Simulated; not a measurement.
# Pb_Si (+1) in a 126-atom cell of Si3N4 (P6_3/m), part 2 of 2

One charge state (+1) of a substitutional impurity in Si3N4 (P6_3/m), run in a cell of 126 host atoms with 1 Si taken out and 1 Pb put in.

Plane-wave PAW DFT, PBEsol; relaxation and single points of a defect supercell at fixed charge in a uniform background.

So far: The structure; Geometry, PBEsol.

**3. Single point on the relaxed structure**

Level of this step: plane-wave PAW DFT, PBEsol; single point of a charged defect supercell on the structure relaxed with PBEsol; PAW set soft_1.

The relaxed structure is kept and the sampling changed to a 2×2×2 shifted mesh. This run also reports how far each state near the gap is spread, and the spin density at the nuclei.

The sampling is now a 2×2×2 shifted mesh.

qp1_M1.point/input.yaml reads:

```yaml
crystal:
  checkpoint: "../qp1_M1.relax.run"
  host: checkpoint
total_charge: 1
basis:
  ecutwfc: 420
  xc_grid: 2
hamiltonian:
  xc: pbesol
  pseudopotentials: { kind: paw, paw: { folder: soft_1 }, xc_functional: pbe }
kpoints:
  mp_grid: { grid: [2, 2, 2], shift: [0.5, 0.5, 0.5] }
magnetization:
  spin_polarized: true
  initial_magnetization: 1
  spin_locking: { lock_magnetization: hard }
scf:
  occupations: { method: fermi_dirac, width: 0.01 }
  max_iter: 100
output:
  forces: true
  eigenvalues: true
  charged_corrections:
    epsilon: [4.29, 4.29, 4.37]
    static_epsilon: [8.29, 8.29, 8.25]
    defect_position: [0.352834, 0.473222, 0.583333]
  eigenstates: { localisation: true }
  populations: true
  efg: {}
checkpoint:
  read: "../qp1_M1.relax.run"
  write: "../qp1_M1.point.run"
  compress: false
  write_wavefunctions: false
  write_every: 100000
```

Started as:

```sh
> dft run input.yaml --threads 4 --pin off --max-ram 15073MiB --backend cpu --events-out ev --progress --plain --runs-dir out
```

Numbers of over 12 decimals in the logs are rounded to 6 here.

The program printed:

```text
[...]
crystal.checkpoint: the structure is that of <dir>, a `relax` run, at its step 6: its result, under pbesol at a charge of 1 e; 126 atoms read, 0 with a starting moment; crystal.structure_sha256 for this input is
Pb: output.efg is read without spin–orbit coupling, which moves field gradients at and beside such atoms by some per cent and up to a factor of two; PAW files take it under magnetization.noncollinear and magnetization.spin_orbit
[...]
Crystal: 126 atoms, lattice volume = 1318.628 Å³
Basis set: ecut = 420 eV, 25805 PW (Γ), exchange–correlation on 180×180×120 points (8 copies of the dense FFT grid, shifted against one another)
Bands: 419, of which v1, the nominal top of the filled ones, is band 293 counted from 1 (292 counted from 0)
Symmetry: 1 space group operations
[...]
k-points: 4 of 8 (time reversal used)
[...]
Stability of the state it starts from, as read at its close in the collinear treatment: not read negative (Ritz values of 1 − χ₀K, real part plus size of imaginary part, from 1.1 to 1.3, by its mixing steps under no symmetry); [...]
Starting moments: Σ|m| = 1 μB on 126 of 126 sites; this step starts from the density that it was given
[...]
iter 1 solved again at ethr=6.08e-6 eV; its pass at ethr=3.10e-3 eV (dr2=3.56e-2 eV) is discarded
[...]
SCF iter   9: F=-72101.167295 eV  HF=-72101.167295 eV  |F-HF|=1.16e-9  |Δ(HF+E_count)|=   3.35e-8  Δρ=6.63e-7 (↑5.06e-7 ↓6.63e-7)  dr2=2.86e-8  dr2_m=2.91e-10  M=1.000 μB ∫|m|=1.091 μB  ethr=1.71e-11  ⟨swp⟩=4.0  Hψ=8307  notcnv=0
SCF 1 converged in 9 iterations: F = -72101.167295 eV  dr2 = 2.86e-8
[...]
SCF converged after 9 iterations
[...]
Magnetization: 1.0000 μB (293.0000 up, 292.0000 down)
Absolute magnetization: 1.0917 μB (∫|ρ↑−ρ↓|, with the PAW one-centre terms)
[...]
Per-site moments (μB) at R_I (Å): [(-0.000171941, 0.712425), (-0.000128333, 0.694635), (-0.000187424, 0.710704), [... 123 left out ...]
Free energy (F): -72101.167295 eV
[...]
Internal energy: -72101.165216 eV  (E = F + TS)
E sigma→0 (E₀):  -72101.166255 eV
Entropy (-TS):   -0.002079 eV (-0.016 meV/atom)
Fermi energy:    8.120331 (↑ 9.724476, ↓ 8.112398) eV
[...]
--- Forces (eV/Å), atoms counted from 1 ---
  atom   1  Si     0.04868634    -0.06317091     0.00401964
  atom   2  Si     0.04159214    -0.07178871     0.02571017
  [... 41 atoms left out ...]
  atom  44  Pb     0.03976985    -0.07256726    -0.02027338
  [... 4 atoms left out ...]
  atom  49  Si    -0.01289457    -0.04518419     0.01947391
  [... 6 atoms left out ...]
  atom  56  Si    -0.08577638    -0.04894047    -0.01323549
  [... 5 atoms left out ...]
  atom  62  N      0.01328595    -0.01283845     0.00580995
  [... 4 atoms left out ...]
  atom  67  N     -0.00623954     0.01903470     0.00438267
  [... 3 atoms left out ...]
  atom  71  N     -0.00379466     0.03862927     0.00077934
  [... 11 atoms left out ...]
  atom  83  N      0.01054941    -0.00035138     0.00372541
  [... 2 atoms left out ...]
  atom  86  Si     0.06673909    -0.08850937    -0.00623083
  [... 26 atoms left out ...]
  atom 113  N     -0.00606516     0.03838080     0.00311302
  [... 13 atoms left out ...]
  max |Σ_I F_I| component: 2.98e-5 eV/Å
--- PAW observables at the nuclei: V_zz in 10²¹ V/m², potentials from the cell's mean, atoms counted from 1 ---
  [... 2 lines on atoms farther from the defect left out ...]
  atom   2  Si V_zz =    +1.250134   η = 0.9964   by run symmetry: allowed
            electrostatic potential = -1360.276237 V   contact ρ = 12820.461103 e/Å³   contact ρ_s (e/Å³): all electrons -0.015965, valence -0.015921
  [... 82 lines on atoms farther from the defect left out ...]
  atom  44  Pb V_zz =   +16.860589   η = 0.0905   by run symmetry: allowed
[...]
atom  49  Si V_zz =    +1.464642   η = 0.3470   by run symmetry: allowed
[...]
atom  56  Si V_zz =    +1.956159   η = 0.2709   by run symmetry: allowed
[...]
atom  62  N  V_zz =    -5.555869   η = 0.5759   by run symmetry: allowed
[...]
atom  67  N  V_zz =    -5.193259   η = 0.3477   by run symmetry: allowed
[...]
atom  71  N  V_zz =    -5.566077   η = 0.6764   by run symmetry: allowed
[...]
atom  83  N  V_zz =    -4.286414   η = 0.0211   by run symmetry: allowed
[...]
atom  86  Si V_zz =    +1.248127   η = 0.9946   by run symmetry: allowed
[...]
atom 113  N  V_zz =    -5.560585   η = 0.6766   by run symmetry: allowed
[...]
F Makov-Payne    = n/a  (the rows are of the electrons' constant alone; dft place-levels tells what screens the charge)
[...]
--- Band table (eV; the first three rows and the last of 8) ---
[...]
[... further k-points left out ...]
--- Löwdin populations: 126 sites ---
  site symbol       q [e]    m [muB]
     0     Si      2.6360    -0.0015
     1     Si      2.6477    -0.0014
  [... 41 atoms left out ...]
    43     Pb     12.6299    -0.0023
  [... 4 atoms left out ...]
    48     Si      2.6373    -0.0020
  [... 6 atoms left out ...]
    55     Si      2.6410    -0.0017
  [... 5 atoms left out ...]
    61      N      5.8829     0.0392
  [... 4 atoms left out ...]
    66      N      5.8980     0.0245
  [... 3 atoms left out ...]
    70      N      5.8801     0.0139
  [... 11 atoms left out ...]
    82      N      5.8891     0.0056
  [... 2 atoms left out ...]
    85     Si      2.6477    -0.0014
  [... 26 atoms left out ...]
   112      N      5.8803     0.0136
  [... 13 atoms left out ...]
  spilling = 0.013871 (of n_electrons = 585.000000)
```

Elapsed: 5.5 min, on 4 threads of Intel Xeon Platinum 8559C (Emerald Rapids), shared host; peak memory 10 GiB; 19 min of CPU time.

The column dr2 measures how far the density is from self-consistency, as an energy; F and HF (Harris–Foulkes) agree once it is small.

Under PBEsol at a 2×2×2 shifted mesh the largest force component on this structure is 0.11 eV/Å, so it isn't at rest in these settings.

States next to the filling edge at the first k-point, on the run's own zero (eigenstates.tsv). The participation number counts the atoms that a state is spread over, of 126; bands count from 0.

```
spin  band  energy (eV)  occupation  participation  largest share on  share
down   287        7.800        1.00           44.6               N62   0.07
down   288        7.814        1.00           60.9               N64   0.04
down   289        7.945        1.00           30.4               N61   0.07
down   290        7.966        1.00           34.1               N21   0.07
down   291        8.027        1.00           59.4               N62   0.06
down   292        8.084        0.95           43.7               N22   0.07
down   293       11.339        0.00            7.1              Pb44   0.28
down   294       12.852        0.00           98.5              Si59   0.02
down   295       12.883        0.00           90.7               Si2   0.04
down   296       12.926        0.00          110.7               Si7   0.02
down   297       13.109        0.00           78.1              Si56   0.04
  up   287        7.760        1.00           46.9               N62   0.07
  up   288        7.778        1.00           61.4               N64   0.04
  up   289        7.903        1.00           29.6               N62   0.08
  up   290        7.922        1.00           34.5               N21   0.07
  up   291        7.987        1.00           66.2               N62   0.05
  up   292        8.038        1.00           50.1               N22   0.05
  up   293       11.326        0.00            7.1              Pb44   0.28
  up   294       12.848        0.00           98.4              Si59   0.02
  up   295       12.880        0.00           90.5               Si2   0.04
  up   296       12.923        0.00          110.7               Si7   0.02
  up   297       13.106        0.00           78.0              Si56   0.04
```

Valence electrons by atom (Löwdin), nearest atoms first, with the excess over far atoms of the same element, which can also hold differences between inequivalent host sites (the log counts sites from 0):

```csv
atom,distance from the centre (Å),electrons,excess
Pb44,0.10,12.630,-
N67,1.97,5.898,0.001
N71,2.05,5.880,-0.017
N113,2.06,5.880,-0.017
N62,2.07,5.883,-0.014
Si2,2.96,2.648,0.012
Si86,2.97,2.648,0.012
N83,3.03,5.889,-0.008
```

The atoms' spheres hold 0.72 of the 1 μB, none over 0.03 μB.

Isotropic hyperfine couplings from the contact spin densities (Fermi contact term with core polarisation, no dipolar part), the largest:

| atom | isotope | distance from the centre (Å) | contact spin density (e/Å³) | A (MHz) |
| --- | --- | --- | --- | --- |
| Pb44 | 207Pb | 0.10 | -0.445 | -62.5 |
| Si7 | 29Si | 5.13 | -0.0222 | 2.9 |
| Si18 | 29Si | 6.22 | -0.0216 | 2.8 |
| Si91 | 29Si | 3.15 | -0.0203 | 2.7 |
| Si49 | 29Si | 3.15 | -0.0202 | 2.7 |
| Si6 | 29Si | 7.13 | -0.0199 | 2.6 |
| Si52 | 29Si | 3.15 | -0.0195 | 2.6 |
| Si102 | 29Si | 4.69 | -0.0186 | 2.5 |
| Si60 | 29Si | 4.69 | -0.0185 | 2.4 |
| Si55 | 29Si | 4.66 | -0.0180 | 2.4 |

From the caveats of place-levels on the PBEsol run of this state at a 2×2×2 shifted mesh, each cut to its opening words:

- charge +1 (1 μB): it parts from the run at its places by a charge that spreads by about 4.2 Å along one vector (1.5 Å or more is wide), by its potential at epsilon [4.29, 4.29, [...]
- charge +1 (1 μB): a band-filling correction moves a carrier to the host's band edge, which changes its energy by -0.292 eV
- charge +1 (1 μB): its displacements don't fall off away from the defect: farther atoms stand 0.026 Å off the host's places
- charge +1 (1 μB): its moments are held at its close (magnetization.spin_locking), by a field of 0.008 eV a Bohr magneton, and its energy and levels are of the state that this [...]

**4. Outcome**

| Item | Value |
| --- | --- |
| charge | +1 |
| total moment | 1.00 μB, locked in the input |
| energy gained in the first finished relaxation of this state as set up | 12.32 eV, from the randomly displaced start |
| largest displacement from the ideal sites | 0.34 Å |
| neighbours of Pb44 | N 2.03, N 2.03, N 2.05, N 2.07, N 2.94, Si 2.97, Si 2.97 Å |
| move of Pb44 off its site | 0.10 Å |
| states at the filling edge | highest filled above lowest empty |

In words: At charge +1 the cell relaxes by 12.32 eV from its start (a figure that depends in part on that start) in its first finished relaxation; after the last one (PBEsol) atoms stand up to 0.34 Å from the ideal sites. place-levels (PBEsol) holds charge +1 at 1 μB (lowest) and 3 μB (2.93 eV over the lowest), and puts (+1/0) at 0.00 eV (with band filling) above the valence top, with a gap of 4.19 eV. The energy fell by 12.324 eV from the randomly displaced start; against the sites as typed, N62 ends farthest off, by 0.34 Å, once the mean shift is taken out. Against a neutral run at the same places, place-levels reads the difference in charge as wide (4.22 Å where it is widest against the cell, wide from 1.51 Å); the carrier so read can be that of either run. Under PBEsol at a 2×2×2 shifted mesh, the highest filled level lies above the lowest empty one, over k-points or spin channels, under a smearing of 0.01 eV. Under PBEsol at a 2×2×2 shifted mesh, the place-levels run that reads this state adds a band-filling term of -0.29 eV, which it does where it finds carriers beyond a band edge of the host. Under PBEsol the spin or a carrier reads as spread out; as far as it is, those hyperfine couplings shrink as the cell grows and aren't those of a centre alone. Keep in mind: the images are only 8.7 Å apart; PBEsol makes the gap too small and tends to spread out bound carriers; spin–orbit coupling, which can matter with heavy atoms, is left out; force components of up to 0.11 eV/Å remain in a run at the final settings.

[Logs are printed without paths, hosts, clocks, repeated set-up lines and the standing remarks that a program may print on its own settings, such as how far it seeks lower states.]

[Hosts, paths, dates, database ids (printed as entryN), source tags and the programs' standing remarks are cut or masked in the printed files.]

[A defect's name tells the site on which it was built; relaxed atoms can leave that site.]

[For some hosts the program warned that the k-mesh of the response run may be too coarse for force constants and the static dielectric constant; such warnings are not shown here.]
